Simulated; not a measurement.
# Bands, cutoff and cost in G0W0 for SrHfO3 (Pm-3m), part 2 of 2

Aim: see how the G0W0 gap of SrHfO3 (Pm-3m) on LDA moves with empty bands and screening cutoff, and what each rung costs.

G0W0 on LDA, plane waves, PAW. Known limits of the many-body steps: not at the basis limit; no spin-orbit coupling; coarse k mesh.

So far. Step 4 (551 empty bands, screening to 230 eV): Against the run with 4×4×4 mesh, 256 empty bands, screening to 138 eV, the gap moves by +0.10 eV.

### Step 5. Changing the frequency model: 4×4×4 mesh, 256 empty bands, screening to 138 eV, plasmon pole

A plasmon pole stands in for the full frequency dependence of the screening; this run shows what that costs in accuracy. Bands and cutoff differ from the step before, so it is read against an earlier run that matches them.

The input, input.yaml:

```yaml
crystal:
  lattice:
    - [4.1138, 0.0, 0.0]
    - [0.0, 4.1138, 0.0]
    - [0.0, 0.0, 4.1138]
  atoms:
    - { symbol: Sr, position: [0.5, 0.5, 0.5] }
    - { symbol: Hf, position: [0.0, 0.0, 0.0] }
    - { symbol: O, position: [0.5, 0.0, 0.0] }
    - { symbol: O, position: [0.0, 0.5, 0.0] }
    - { symbol: O, position: [0.0, 0.0, 0.5] }
kpoints:
  mp_grid: { grid: [4, 4, 4] }
hamiltonian:
  xc: lda
  pseudopotentials: { kind: paw, paw: { folder: "./paw" } }
scf:
  occupations: { method: fixed }
gw:
  n_empty_bands: 256
  ecut_chi: 138
  qp_bands: [v2, c2]
  qp_kpoints: band_edges
  screening: { model: godby_needs }
```

On the command line:

```console
dft run input.yaml --threads 3 --pin off --max-ram 92160MiB --backend cuda --events-out ev --progress --plain --runs-dir out --devices 1 --max-vram 13GiB
```

Numbers of over 12 decimals in the logs are rounded to 6 here.

Log:

```text
[...]
GPUs: using 1 of 1 available (devices: 1).
[...]
GPU FFT provider: cuFFT
GPU libraries: cuBLAS 13.8.2, cuFFT 12.4.0, cuSOLVER 12.3.4
Crystal: 5 atoms, lattice volume = 69.619 Å³
Basis set: ecut = 420 eV, 1357 PW (Γ)
Bands: 33, of which v1, the nominal top of the filled ones, is band 27 counted from 1 (26 counted from 0)
Symmetry: 48 space group operations
[...]
k-points: 10 of 64
[...]
1    29     14.9759   -11.3810    -4.5063   -17.2559  0.8356    16.3529    16.3446  root
[...]
9    26     10.0249   -25.6385     4.3841   -20.7402  0.7812     9.5093     9.5106  root
     9    27     10.0249   -25.6385     4.3841   -20.7402  0.7812     9.5093     9.5106  root
     9    28     16.1883    -7.6165    -4.6050   -13.5270  0.8521    17.5020    17.4938  root
     9    29     16.1883    -7.6165    -4.6050   -13.5270  0.8521    17.5020    17.4938  root
[key lines of the parts left out:]
SCF converged after 9 iterations
Free energy (F): -20597.121635 eV
Fermi energy:    10.024861 eV
```

Elapsed: 24 s, on 1 × NVIDIA H100 80GB HBM3 (shared by 6 runs) with 3 threads of AMD EPYC 7R13 (Zen 3), shared host; peak memory 1.4 GiB; 13 s of CPU time.

Numbers from this step:

```yaml
bands_summed: 283
plasmon_pole_fit_frequency: 32.70 eV
rpa_eps_infinity_on_this_mesh_eigenvalues: 4.443, 4.443, 4.443
plane_waves_in_the_screening_matrix: 251
g0w0_gap_on_the_mesh: 5.398 eV
k_of_the_valence_top: -0.5, -0.5, -0.5
k_of_the_conduction_bottom: 0, 0, 0
starting_gap_on_the_mesh: 3.639 eV
least_direct_g0w0_gap_on_the_computed_points: 5.655 eV
```

Against the run with 4×4×4 mesh, 256 empty bands, screening to 138 eV, the gap moves by −0.02 eV.

### Step 6. Changing the files: 4×4×4 mesh, 256 empty bands, screening to 138 eV, hard PAW files

Other atomic data (hard PAW) test the pseudisation: the cutoff goes from 420 to 930 eV, with the same valence electrons.

input.yaml: that of step 5 with these lines changed.

```diff
@@ -15,3 +15,3 @@
   xc: lda
-  pseudopotentials: { kind: paw, paw: { folder: "./paw" } }
+  pseudopotentials: { kind: paw, source: dft }
 scf:
@@ -23,2 +23,2 @@
   qp_kpoints: band_edges
-  screening: { model: godby_needs }
+  screening: { model: contour_deformation }
```

Log:

```text
GPUs: using 1 of 1 available (devices: 1).
[...]
GPU FFT provider: cuFFT
GPU libraries: cuBLAS 13.8.2, cuFFT 12.4.0, cuSOLVER 12.3.4
Crystal: 5 atoms, lattice volume = 69.619 Å³
Basis set: ecut = 930 eV, 4457 PW (Γ)
Bands: 33, of which v1, the nominal top of the filled ones, is band 27 counted from 1 (26 counted from 0)
Symmetry: 48 space group operations
[...]
k-points: 10 of 64
[...]
1    29     15.0690   -11.3763    -4.5801   -17.2503  0.8088    16.3806    16.3628  root
[...]
9    26     10.1201   -25.6370     4.3173   -20.7379  0.7535     9.5341     9.5382  root
     9    27     10.1201   -25.6370     4.3173   -20.7379  0.7535     9.5341     9.5382  root
     9    28     16.2831    -7.6182    -4.6097   -13.5295  0.8292    17.6020    17.5846  root
     9    29     16.2831    -7.6182    -4.6097   -13.5295  0.8292    17.6020    17.5846  root
[key lines of the parts left out:]
SCF converged after 9 iterations
Free energy (F): -20612.104316 eV
Fermi energy:    10.120106 eV
```

The job ended after 30 s (1 × NVIDIA H100 80GB HBM3 (shared by 6 runs) with 3 threads; peak memory 1.4 GiB).

This step gave:

- bands summed: 283
- RPA ε∞ on this mesh (eigenvalues): 4.446, 4.446, 4.446
- plane waves in the screening matrix: 251
- G0W0 gap on the mesh: 5.429 eV
- k of the valence top: -0.5, -0.5, -0.5
- k of the conduction bottom: 0, 0, 0
- starting gap on the mesh: 3.633 eV
- least direct G0W0 gap on the computed points: 5.688 eV

Against the run with 4×4×4 mesh, 256 empty bands, screening to 138 eV, the gap moves by +0.011 eV.

### Step 7. The runs together

Times are wall times on 1 × NVIDIA H100 80GB HBM3 (shared by 6 runs) with 3 threads of AMD EPYC 7R13 (Zen 3), shared host, good to a factor of about two.

| mesh | files | frequency | bands summed | cutoff (eV) | start (eV) | G0W0 (eV) | time | host memory (GiB) |
| --- | --- | --- | --- | --- | --- | --- | --- | --- |
| 4×4×4 | default PAW | contour deformation | 117 | 69 | 3.639 | 5.390 | 20 s | 1.0 |
| 4×4×4 | default PAW | contour deformation | 283 | 138 | 3.639 | 5.419 | 21 s | 1.2 |
| 4×4×4 | default PAW | contour deformation | 578 | 230 | 3.639 | 5.518 | 14 s | 1.6 |
| 4×4×4 | default PAW | plasmon pole | 283 | 138 | 3.639 | 5.398 | 24 s | 1.4 |
| 4×4×4 | hard PAW | contour deformation | 283 | 138 | 3.633 | 5.429 | 30 s | 1.4 |

How the two edges are built up, in eV (the quasiparticle level is the starting level plus Σx plus Σc less Vxc):

| run | edge | start | Σx | Σc | Vxc | Z | QP |
| --- | --- | --- | --- | --- | --- | --- | --- |
| 117 bands | valence top | 10.02 | -25.64 | 4.66 | -20.74 | 0.76 | 9.79 |
| 117 bands | conduction bottom | 13.66 | -9.76 | -4.26 | -15.53 | 0.83 | 15.18 |
| 283 bands | valence top | 10.02 | -25.64 | 4.34 | -20.74 | 0.75 | 9.47 |
| 283 bands | conduction bottom | 13.66 | -9.76 | -4.55 | -15.53 | 0.83 | 14.89 |
| 578 bands | valence top | 10.02 | -25.64 | 4.13 | -20.74 | 0.75 | 9.25 |
| 578 bands | conduction bottom | 13.66 | -9.76 | -4.67 | -15.53 | 0.82 | 14.77 |

### Step 8. Summary of results

```
117 bands, 69 eV                    : 5.390 eV
283 bands, 138 eV                   : 5.419 eV
578 bands, 230 eV                   : 5.518 eV
estimated limit in bands and cutoff : 5.61 eV
mesh and start                      : 4×4×4, LDA
```

What this shows: A line in one over the bands through the two highest rungs gives 5.61 eV, +0.10 eV from the top rung; the pair below gives 5.44 eV, so the estimate is still climbing. The rungs stand 0.22 eV (117 bands), 0.19 eV (283 bands) and 0.10 eV (578 bands) from it. From 117 to 578 bands the gap moves by +0.13 eV. Σc changes by −0.54 eV at the valence top and −0.41 eV at the conduction bottom, so the levels themselves move more than the gap between them. The plasmon-pole model gives −0.02 eV against contour deformation, 1 % of the correction, and saved no time in this program. Hard PAW files move the gap by +0.01 eV at equal bands and cutoff, −0.01 eV of it in the start. The 4×4×4 mesh is coarse for this cell (its supercell is 16 Å along the shortest edge). The RPA ε∞ on it, from the LDA start, is 4.42; such meshes misread the long-range screening, most where the gap is narrow. This is the ideal cubic cell; many perovskites, halides above all, are cubic only on average, and local tilts or off-centring can widen the gap. The many-body steps are scalar-relativistic: spin-orbit coupling is not in them.

[Paths, hosts, dates, memory and timing lines, banners, echoed tables and standing remarks are left out of the program output.]

[Logs are printed without paths, hosts, clocks, repeated set-up lines and the standing remarks that a program may print on its own settings, such as how far it seeks lower states.]

[Runs of the session that timed out or met a known fault of the program may be left out.]

[Cells called generated may have been cut or substituted from an entry of the Crystallography Open Database or the Materials Project.]

[Hosts, paths, dates, database ids (printed as entryN), source tags and the programs' standing remarks are cut or masked in the printed files.]
